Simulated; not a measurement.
## MoSe2/WSe2: short-period superlattices

Aim: gap, minibands and decay constants of MoSe2/WSe2 superlattices of several periods. The crystals are MoSe2 2H layers and WSe2 2H layers, on a common net of side 3.3 Å (+0.0 % and +0.0 % against typed lattice constants near PBE's). Layer spacings come from each crystal relaxed along the normal on that net, and the joins take the mean spacing. The stacks are then relaxed. The first steps treat the bulk crystals alone.

Program: an electronic-structure code. Level of theory: PBE+D3(BJ) DFT, plane waves, PAW files, in the first sound run; inputs show where later runs differ. Results are calculated unless marked as measured.

Experimental background.

“Raman Scattering with infrared excitation resonant with MoSe2 indirect band gap” (2022, arxiv:2208.02505) reports for MoSe2, 2H, by FTIR transmission, Tauc procedure (commercial single crystal, 300 K): band gap (indirect gap from Tauc analysis of absorbance) 1.16 ± 0.02 eV [Tauc extrapolation of absorbance; indirect phonon-assisted edge, differs from the PL …].

Most raw output is cut from this account.

**1. Set-up**

Symmetry: P6_3/mmc, No. 194, hexagonal system. The conventional cell has a = 3.300 Å, b = 3.300 Å, c = 13.000 Å, α = 90.00°, β = 90.00°, γ = 120.00°. Nearest to Se lie 3 Mo at 2.53 Å. Nearest to Mo lie 6 Se at 2.53 Å. Farther neighbours and most contacts between anions are not listed.

**2. Relaxing along the normal, crystal MoSe2 2H layers**

The crystal is held to the common net and relaxed along the normal.

input.yaml reads:

```yaml
crystal:
  lattice:
    - [3.3, 0.0, 0.0]
    - [-1.65, 2.8578838325, 0.0]
    - [0.0, 0.0, 13.0]
  atoms:
    - { symbol: Se, position: [0.3333333333, 0.6666666667, 0.0] }
    - { symbol: Mo, position: [0.0, 0.0, 0.1284615385] }
    - { symbol: Se, position: [0.3333333333, 0.6666666667, 0.2569230769] }
    - { symbol: Se, position: [0.0, 0.0, 0.5] }
    - { symbol: Mo, position: [0.3333333333, 0.6666666667, 0.6284615385] }
    - { symbol: Se, position: [0.0, 0.0, 0.7569230769] }
kpoints:
  mp_grid: { grid: [8, 8, 2] }
scf:
  occupations: { method: fixed }
  max_iter: 120
hamiltonian:
  xc: pbe
  dispersion: d3bj
output: {}
relax:
  f_tol: 0.01
  max_steps: 40
  cell: { fix: [a, b, angles] }
```

Launch:

```bash
$ dft run input.yaml --threads 8 --pin off --max-ram 20480MiB --backend cpu --events-out ev --progress --plain --runs-dir out
```

It took 8.7 s on 8 threads of Arm Neoverse N1, shared host; peak memory 0.67 GiB; 60 s of CPU time.

Relaxation path:

```csv
step,energy less that of the first step (eV),largest force component (eV/Å),pressure (GPa),volume (Å³)
1,0.0000,0.0048,-1.56,122.60
2,-0.0077,0.0589,-0.85,118.19
3,-0.0089,0.1671,-0.29,119.95
4,-0.0122,0.0027,-1.02,119.77
5*,-0.0118,0.0026,-1.02,119.77
```

Relaxation steps marked * repeat the geometry before them on a plane-wave basis chosen anew for their cell, so energy and pressure can jump there.

The run keeps the 24 symmetry operations that it works with, so distortions that break them were not tested.

```csv
"conventional cell, symmetrised",before,after,change
a (Å),3.300,3.300,+0.0 %
b (Å),3.300,3.300,+0.0 %
c (Å),13.000,12.699,-2.3 %
volume (Å³/atom),20.43,19.96,-2.3 %
```

The atoms that moved most (Å, as changes of fractional coordinates times the final cell):

```csv
atom,dx,dy,dz,length
Se3,0.000,0.000,0.035,0.035
Se6,0.000,0.000,0.035,0.035
Se1,0.000,0.000,-0.035,0.035
Se4,0.000,0.000,-0.035,0.035
```

The relaxed structure:

```xyz
6
Lattice="3.3000 0.0000 0.0000 -1.6500 2.8579 0.0000 0.0000 0.0000 12.6995" Properties=species:S:1:pos:R:3 pbc="T T T"
Se    0.0000    1.9053   -0.0347
Mo    0.0000    0.0000    1.6314
Se    0.0000    1.9053    3.2975
Se    0.0000    0.0000    6.3150
Mo    0.0000    1.9053    7.9811
Se    0.0000    0.0000    9.6472
```

This step gave:

* free energy: -31795.1653 eV
* Fermi energy: 12.70 eV
* pressure: -1.023 GPa

The relaxation ends with a largest force component of 0.0026 eV/Å.

**3. Band edges, crystal MoSe2 2H layers**

This step: PBE DFT, plane waves, PAW files.

The band edges of this cell are searched, off the mesh as well.

input.yaml reads:

```yaml
crystal:
  lattice:
    - [3.3, 0.0, 0.0]
    - [-1.65, 2.8578838325, 0.0]
    - [0.0, 0.0, 12.6994642873]
  atoms:
    - { symbol: Se, position: [0.3333333333, 0.6666666667, -0.0027341202] }
    - { symbol: Mo, position: [0.0, 0.0, 0.1284615385] }
    - { symbol: Se, position: [0.3333333333, 0.6666666667, 0.2596571972] }
    - { symbol: Se, position: [0.0, 0.0, 0.4972658798] }
    - { symbol: Mo, position: [0.3333333333, 0.6666666667, 0.6284615385] }
    - { symbol: Se, position: [0.0, 0.0, 0.7596571972] }
kpoints:
  mp_grid: { grid: [8, 8, 2] }
  band_path: { path: [VBM, CBM], npoints: 24 }
scf:
  occupations: { method: fixed }
  max_iter: 120
hamiltonian:
  xc: pbe
output:
  eigenvalues: true
checkpoint:
  write: MoSe2.run
  compress: false
  write_wavefunctions: false
```

Wall time 8.3 s (8 threads); peak memory 0.62 GiB.

This step gave:

```yaml
free_energy: -31792.3226 eV
gap_on_the_k_mesh: 0.8198 eV
gap_on_path: 0.7221 eV, by band count; negative where bands overlap
edge_places_on_path: 0, 0.6991 1/A along the path
```

Electronic bands along the path, in eV, zero at the Fermi level (highest filled level under fixed occupations); v1 is the highest filled band, c1 the lowest empty one:

```csv
point,v4,v3,v2,v1,c1,c2,c3,c4
VBM,-1.58,-1.15,-0.66,0.00,2.36,2.36,2.44,2.44
halfway,-1.51,-1.12,-0.68,-0.64,1.53,1.75,2.04,2.10
CBM,-1.58,-1.54,-1.19,-1.14,0.72,1.63,1.63,1.66
```

The searched edges give 0.722 eV, under the 0.820 eV of the mesh, which misses an edge.

**4. Relaxing along the normal, crystal WSe2 2H layers**

This step: PBE+D3(BJ) DFT, plane waves, PAW files.

System of this step: WSe2. The structure is hexagonal, space group P6_3/mmc (No. 194). The conventional cell has a = 3.300 Å, b = 3.300 Å, c = 13.050 Å, α = 90.00°, β = 90.00°, γ = 120.00°. Nearest to Se lie 3 W at 2.54 Å. W has 6 Se at 2.54 Å nearest. Farther neighbours and most contacts between anions are not listed.

input.yaml reads:

```yaml
crystal:
  lattice:
    - [3.3, 0.0, 0.0]
    - [-1.65, 2.8578838325, 0.0]
    - [0.0, 0.0, 13.05]
  atoms:
    - { symbol: Se, position: [0.3333333333, 0.6666666667, 0.0] }
    - { symbol: W, position: [0.0, 0.0, 0.1287356322] }
    - { symbol: Se, position: [0.3333333333, 0.6666666667, 0.2574712644] }
    - { symbol: Se, position: [0.0, 0.0, 0.5] }
    - { symbol: W, position: [0.3333333333, 0.6666666667, 0.6287356322] }
    - { symbol: Se, position: [0.0, 0.0, 0.7574712644] }
kpoints:
  mp_grid: { grid: [8, 8, 2] }
scf:
  occupations: { method: fixed }
  max_iter: 120
hamiltonian:
  xc: pbe
  dispersion: d3bj
output: {}
relax:
  f_tol: 0.01
  max_steps: 40
  cell: { fix: [a, b, angles] }
```

It took 8.6 s on 8 threads; peak memory 0.68 GiB; 60 s of CPU time.

The steps of the relaxation:

```csv
step,energy less that of the first step (eV),largest force component (eV/Å),pressure (GPa),volume (Å³)
1,0.0000,0.0003,-1.50,123.07
2,-0.0062,0.0672,-0.79,118.60
3,-0.0075,0.1978,-0.09,120.51
4,-0.0119,0.0028,-0.99,120.35
5*,-0.0114,0.0027,-0.99,120.35
```

Relaxation steps marked * repeat the geometry before them on a plane-wave basis chosen anew for their cell, so energy and pressure can jump there.

The run keeps the 24 symmetry operations that it works with, so distortions that break them were not tested.

```csv
"conventional cell, symmetrised",before,after,change
a (Å),3.300,3.300,+0.0 %
b (Å),3.300,3.300,+0.0 %
c (Å),13.050,12.761,-2.2 %
volume (Å³/atom),20.51,20.06,-2.2 %
```

The atoms that moved most (Å, as changes of fractional coordinates times the final cell):

```csv
atom,dx,dy,dz,length
Se3,0.000,0.000,0.034,0.034
Se6,0.000,0.000,0.034,0.034
Se4,0.000,0.000,-0.034,0.034
Se1,0.000,0.000,-0.034,0.034
```

Final coordinates:

```cif
data_structure
_symmetry_space_group_name_H-M 'P 1'
_symmetry_Int_Tables_number 1
_cell_length_a 3.3000
_cell_length_b 3.3000
_cell_length_c 12.7609
_cell_angle_alpha 90.000
_cell_angle_beta 90.000
_cell_angle_gamma 120.000
_cell_volume 120.35
loop_
_atom_site_label
_atom_site_type_symbol
_atom_site_fract_x
_atom_site_fract_y
_atom_site_fract_z
_atom_site_occupancy
Se1 Se 0.33333 0.66667 0.99735 1
W2 W 0.00000 0.00000 0.12874 1
Se3 Se 0.33333 0.66667 0.26012 1
Se4 Se 0.00000 0.00000 0.49735 1
W5 W 0.33333 0.66667 0.62874 1
Se6 Se 0.00000 0.00000 0.76012 1
```

Numbers from this step:

- free energy: -42652.0041 eV
- Fermi energy: 13.20 eV
- pressure: -0.9914 GPa

The relaxation ends with a largest force component of 0.0027 eV/Å.

**5. Band edges, crystal WSe2 2H layers**

This step: PBE DFT, plane waves, PAW files.

The band edges of the next crystal.

input.yaml reads:

```yaml
crystal:
  lattice:
    - [3.3, 0.0, 0.0]
    - [-1.65, 2.8578838325, 0.0]
    - [0.0, 0.0, 12.7609431423]
  atoms:
    - { symbol: Se, position: [0.3333333333, 0.6666666667, -0.002653287] }
    - { symbol: W, position: [0.0, 0.0, 0.1287356322] }
    - { symbol: Se, position: [0.3333333333, 0.6666666667, 0.2601245514] }
    - { symbol: Se, position: [0.0, 0.0, 0.497346713] }
    - { symbol: W, position: [0.3333333333, 0.6666666667, 0.6287356322] }
    - { symbol: Se, position: [0.0, 0.0, 0.7601245514] }
kpoints:
  mp_grid: { grid: [8, 8, 2] }
  band_path: { path: [VBM, CBM], npoints: 24 }
scf:
  occupations: { method: fixed }
  max_iter: 120
hamiltonian:
  xc: pbe
output:
  eigenvalues: true
checkpoint:
  write: WSe2.run
  compress: false
  write_wavefunctions: false
```

It took 8.9 s on 8 threads; peak memory 0.63 GiB.

This step gave:

```
free energy         : -42649.1811 eV
gap on the k-mesh   : 0.9994 eV
gap on path         : 0.8642 eV, by band count; negative where bands overlap
edge places on path : 0, 0.6892 1/A along the path
```

The electronic bands at the labelled points (eV, zero at the Fermi level (highest filled level under fixed occupations); v1 is the highest filled band, c1 the lowest empty one):

```csv
point,v4,v3,v2,v1,c1,c2,c3,c4
VBM,-1.55,-1.15,-0.93,0.00,2.53,2.53,2.59,2.59
halfway,-1.65,-1.11,-0.91,-0.64,1.63,2.03,2.16,2.33
CBM,-1.77,-1.71,-1.17,-1.13,0.86,1.84,1.99,2.00
```

The searched edges give 0.864 eV, under the 0.999 eV of the mesh, which misses an edge.

**6. Relaxation, stack MoSe2 6 / WSe2 6, atomic layers of each crystal 6×6**

This step: PBE+D3(BJ) DFT, plane waves, PAW files.

System of this step: MoSe2 (6) / WSe2 (6). The cell holds 12 atoms: 8 Se, 2 Mo and 2 W. Its edges and angles: a = 3.300 Å, b = 3.300 Å, c = 25.460 Å, α = 90.0°, β = 90.0°, γ = 120.0°. Regions: 0: MoSe2, 6 atoms (4 Se and 2 Mo); 1: WSe2, 6 atoms (4 Se and 2 W). The structure's axis is c.

The stack is relaxed at a fixed cell, since the spacings at the joins were only estimated. The total length stays as laid.

input.yaml reads:

```yaml
crystal:
  lattice:
    - [3.3, 0.0, 0.0]
    - [-1.65, 2.8578838325, 0.0]
    - [0.0, 0.0, 25.4604074296]
  atoms:
    - { symbol: Se, position: [0.3333333333, 0.6666666667, 0.0] }
    - { symbol: Mo, position: [0.0, 0.0, 0.0654394313] }
    - { symbol: Se, position: [0.3333333333, 0.6666666667, 0.1308788626] }
    - { symbol: Se, position: [0.0, 0.0, 0.2493963288] }
    - { symbol: Mo, position: [0.3333333333, 0.6666666667, 0.3148357601] }
    - { symbol: Se, position: [0.0, 0.0, 0.3802751914] }
    - { symbol: Se, position: [0.3333333333, 0.6666666667, 0.4989826691] }
    - { symbol: W, position: [0.0, 0.0, 0.5648357601] }
    - { symbol: Se, position: [0.3333333333, 0.6666666667, 0.6306888511] }
    - { symbol: Se, position: [0.0, 0.0, 0.7495863403] }
    - { symbol: W, position: [0.3333333333, 0.6666666667, 0.8154394313] }
    - { symbol: Se, position: [0.0, 0.0, 0.8812925223] }
kpoints:
  mp_grid: { grid: [8, 8, 2] }
scf:
  occupations: { method: fixed }
  max_iter: 120
hamiltonian:
  xc: pbe
  dispersion: d3bj
output:
  eigenvalues: false
  forces: true
relax:
  f_tol: 0.02
  max_steps: 40
```

The job ended after 9.3 s (8 threads; peak memory 1.5 GiB; 70 s of CPU time).

No atom moved by 0.005 Å in the relaxation.

This step gave:

```yaml
free_energy: -74447.1698 eV
fermi_energy: 12.96 eV
```

The largest force component on a free atom ends at 0.0077 eV/Å.

**7. Band edges of the superlattice, atomic layers of each crystal 6×6**

This step: PBE DFT, plane waves, PAW files.

The band edges of this cell are searched, off the mesh as well. The next step's energy window follows from its gap.

Changes to input.yaml since step 6:

```diff
@@ -20,2 +20,3 @@
   mp_grid: { grid: [8, 8, 2] }
+  band_path: { path: [VBM, CBM], npoints: 24 }
 scf:
@@ -25,8 +26,7 @@
   xc: pbe
-  dispersion: d3bj
 output:
-  eigenvalues: false
-  forces: true
-relax:
-  f_tol: 0.02
-  max_steps: 40
+  eigenvalues: true
+  write_potential: true
+  write_density: true
+  volumetric_format: npy
+  elf: true
```

It took 49 s on 8 threads; peak memory 1.7 GiB.

This step gave:

* free energy: -74441.5044 eV
* gap on the k-mesh: 0.8584 eV
* gap on path: 0.7534 eV, by band count; negative where bands overlap
* edge places on path: 0, 0.6942 1/A along the path

Electronic bands along the path, in eV, zero at the Fermi level (highest filled level under fixed occupations); v1 is the highest filled band, c1 the lowest empty one:

```csv
point,v4,v3,v2,v1,c1,c2,c3,c4
VBM,-0.81,-0.19,-0.18,0.00,2.31,2.31,2.35,2.35
halfway,-0.81,-0.69,-0.66,-0.62,1.54,1.69,1.72,1.93
CBM,-1.23,-1.21,-1.12,-1.10,0.75,1.14,1.18,1.64
```

Electrostatic potential energy in the ca plane at fractional y = 0.667, with atoms of Se and Mo and W within 0.2 Å of it. With pseudopotentials it is smooth inside the atoms' cores, unlike the true potential.

Values in eV, 5 rows by 16 columns, each cell a mean:
```
 13   1   7  14  16  14   4  12  13   6  10  17  15  11  -2  10
  8   6   9   7  15  15   9   8   5   9  13  16   9   9   5   9
 -3  11   4  -2   8  16  14 -14 -25  10  16  14  -2  -1  12   0
 -1  11   2   2   6  17  14 -19 -29   9  16  13   0  -1  13   0
  2   9   8   0  13  16  11   0  -7  10  14  16   3   4   8   6
```
Columns run along c (16.0 Å, from fractional 0.00 to 0.63 of the cell; values clipped at the 3rd and 97th percentile), rows up along a (3.3 Å). Atoms in or near the plane, at fractional coordinates: Se at (0.00, 0.33), Se at (0.13, 0.33), Mo at (0.31, 0.33), Se at (0.50, 0.33).

Valence density in the ca plane at fractional y = 0.667, with atoms of Se and Mo and W within 0.2 Å of it. It is the smooth field of the valence electrons, not physical close to the nuclei.

Ten steps, logarithmic in the rise over the least value, from '0' (0 e/Å³) to '9' (30 e/Å³), each cell a mean:
```
01121111111211000000011122111000000012211111
01221110111221000000001122110000000012211111
01111111111111000001111111111110000011111111
00111234321110000012322111122321000001112343
00011356531100000136752111136752100000124555
00001466641000000248973111148983100000125666
00001466641000000147963111137973100000124665
00011245421100000124432111124532000000113454
01111122211111000011211111112211000011111222
```
Columns run along c (16.0 Å, from fractional 0.22 to 0.85 of the cell), rows up along a (3.3 Å). Atoms in or near the plane, at fractional coordinates: Mo at (0.31, 0.33), Se at (0.50, 0.33), Se at (0.63, 0.33), W at (0.82, 0.33).

ELF in the ca plane at fractional y = 0.667, with atoms of Se and Mo and W within 0.2 Å of it. It is the smooth field of the valence electrons, not physical close to the nuclei.

Ten even steps from '0' (0.03) to '9' (0.86), each cell a mean:
```
68877522357788620023432132123331003788764323
78877532357788720001221133112210004788775334
57776422246777510256664222246654102677763222
24554245424554202788887422478888510245542453
01232477742321004997577522676589830013325767
00122674762210006994147522573269940001237517
00122676762210005996357522675379940012226647
12443367633442103898787422588899720134433675
46675323235766311478875322367887301467752222
```
Columns run along c (16.0 Å, from fractional 0.22 to 0.85 of the cell), rows up along a (3.3 Å). Atoms in or near the plane, at fractional coordinates: Mo at (0.31, 0.33), Se at (0.50, 0.33), Se at (0.63, 0.33), W at (0.82, 0.33).

The searched edges give 0.753 eV, under the 0.858 eV of the mesh, which misses an edge.

**8. Minibands and complex bands along the stacking, atomic layers of each crystal 6×6, gap between the searched band edges 0.753412 eV**

This step: PBE DFT, plane waves, PAW files; complex bands by layer matching along the plane's normal.

The whole cell is now the period, so open channels are minibands and Im kz is the decay through the stack.

Changes to input.yaml since step 7:

```diff
@@ -20,3 +20,2 @@
   mp_grid: { grid: [8, 8, 2] }
-  band_path: { path: [VBM, CBM], npoints: 24 }
 scf:
@@ -28,5 +27,6 @@
   eigenvalues: true
-  write_potential: true
-  write_density: true
-  volumetric_format: npy
-  elf: true
+  transmission:
+    leads: [[0, 0]]
+    kpoints: [[0.0, 0.0], [0.1823, 0.1823]]
+    e_range: [-1.5, 2.25]
+    de: 0.05
```

The job ended after 16 s (8 threads; peak memory 1.5 GiB; 1.8 min of CPU time).

This step gave:

```yaml
decay_constant_at_the_filling_level_zone_centre: 0.4806 Å⁻¹
decay_constant_at_the_filling_level_slowest_listed_point: 0.177 Å⁻¹
```

Lower lead, k parallel (0, 0); values up to 0.7078 1/Å, a degenerate pair printed once or twice; energies at which all values exceed this have no row. The Im kz of the slowest decaying states by energy, zero at the highest filled level on the SCF mesh:

```csv
energy (eV),decay 1 (Å⁻¹),decay 2 (Å⁻¹),decay 3 (Å⁻¹),decay 4 (Å⁻¹)
-1.50,0.268,-,-,-
-1.35,0.424,-,-,-
-1.20,0.495,-,-,-
-1.05,0.0335,0.540,-,-
-0.90,0.0333,0.572,-,-
-0.75,0.595,-,-,-
-0.60,0.613,-,-,-
-0.45,0.0178,0.626,-,-
-0.30,0.636,-,-,-
-0.15,0.643,-,-,-
0.00,0.00203,0.647,0.652,-
0.15,0.307,0.556,0.650,-
0.30,0.425,0.498,0.650,-
0.45,0.481,0.650,-,-
0.60,0.494,0.647,-,-
0.75,0.505,0.644,-,-
0.90,0.489,0.537,0.640,-
1.05,0.519,0.635,-,-
1.20,0.524,0.630,-,-
1.35,0.458,0.597,0.629,-
1.50,0.432,0.627,0.649,-
1.65,0.416,0.621,0.646,-
1.80,0.404,0.589,0.660,-
1.95,0.394,0.526,0.572,0.669
2.10,0.385,0.461,0.531,0.676
2.25,0.377,0.410,0.681,-
```

Lower lead, k parallel (0.1823, 0.1823); values up to 0.7078 1/Å, a degenerate pair printed once or twice; energies at which all values exceed this have no row. Im kz of the slowest decaying states against energy, zero at the highest filled level on the SCF mesh:

```csv
energy (eV),decay 1 (Å⁻¹),decay 2 (Å⁻¹),decay 3 (Å⁻¹)
-1.50,0.161,0.218,0.690
-1.35,0.200,0.268,0.469
-1.25,0.213,0.281,-
-1.10,0.124,0.234,0.276
-1.00,0.242,0.342,-
-0.85,0.250,0.394,-
-0.70,0.255,0.425,-
-0.60,0.257,0.440,-
-0.45,0.257,0.459,-
-0.35,0.255,0.470,-
-0.20,0.250,0.458,0.509
-0.10,0.245,0.456,0.528
0.00,0.238,0.455,0.545
0.05,0.234,0.455,0.554
0.20,0.219,0.455,0.579
0.30,0.205,0.455,0.599
0.45,0.177,0.455,0.635
0.55,0.151,0.454,0.670
0.70,0.0833,0.453,-
0.85,0.0343,0.451,-
0.95,0.449,-,-
1.10,0.446,0.705,-
1.20,0.445,0.611,-
1.35,0.452,0.469,-
1.45,0.00254,0.417,0.427
1.60,0.261,0.438,-
1.75,0.0240,0.177,0.438
1.85,0.0540,0.176,0.438
2.00,0.0355,0.176,0.437
2.10,0.0230,0.0910,0.437
2.25,0.149,0.438,-
```

At the listed wavevectors the last open channel is at -0.10 eV and the next at +0.80 eV on the grid. At +0.45 eV, the grid energy nearest the filling level (the middle of the gap on the SCF mesh), the slowest state at the listed wavevectors decays with κ = 0.177 Å⁻¹, its amplitude falling by e over 5.6 Å.

[end of part 1 of 2]

[Logs are printed without paths, hosts, clocks, repeated set-up lines and the standing remarks that a program may print on its own settings, such as how far it seeks lower states.]

[Hosts, paths, dates, database ids (printed as entryN), source tags and the programs' standing remarks are cut or masked in the printed files.]
